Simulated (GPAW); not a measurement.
SrCl2 (Fm-3m), treated twice.

```
Sr Cl
1.0
     0.00000    3.48835    3.48835
     3.48835    0.00000    3.48835
     3.48835    3.48835    0.00000
Sr Cl
1 2
Direct
  0.00000 0.00000 0.00000
  0.25000 0.25000 0.25000
  0.75000 0.75000 0.75000
```

The cell and positions come from the Crystallography Open Database and are kept as given unless a step says otherwise.

The first (GPAW, G0W0 on LDA, PAW, 4×4×4 mesh, 132 bands, screening to 78 eV, Godby-Needs plasmon pole) moved the gap on the mesh from 4.88 eV to 7.19 eV.

Question: What gap does the second give (GPAW, one-shot PBE0 on LDA, PAW, 4×4×4 mesh, static)?

7.41 eV, that is +0.22 eV from the first. A hybrid holds a fixed share of exchange, and no screening is computed.

Wall times in the study that this comes from, which may hold more runs than are used here (GPAW, SrCl2, 3 atoms, cutoff 450 eV), all on 4 MPI ranks of Arm Neoverse V1, shared host:

| run | level | k-mesh | bands | screening cutoff | frequencies | wall time |
| --- | --- | --- | --- | --- | --- | --- |
| SCF | LDA | 6×6×6 | – | – | – | 6.1 s |
| states at fixed density | LDA | 4×4×4 | 295 | – | – | 18 s |
| G0W0 | LDA | 4×4×4 | 132 | 78 eV | plasmon pole | 36 s |
| hybrid levels | PBE0 on LDA | 4×4×4 | – | – | – | 4.3 s |

Each time is that of one step. Some steps read the files of earlier runs, which need not all be listed here.

[Paths, hosts, dates, memory and timing lines, banners, echoed tables and standing remarks are left out of the program output.]

[Logs are printed without paths, hosts, clocks, repeated set-up lines and the standing remarks that a program may print on its own settings, such as how far it seeks lower states.]

[Runs of the session that timed out or met a known fault of the program may be left out.]

[Hosts, paths, dates, database ids (printed as entryN), source tags and the programs' standing remarks are cut or masked in the printed files.]
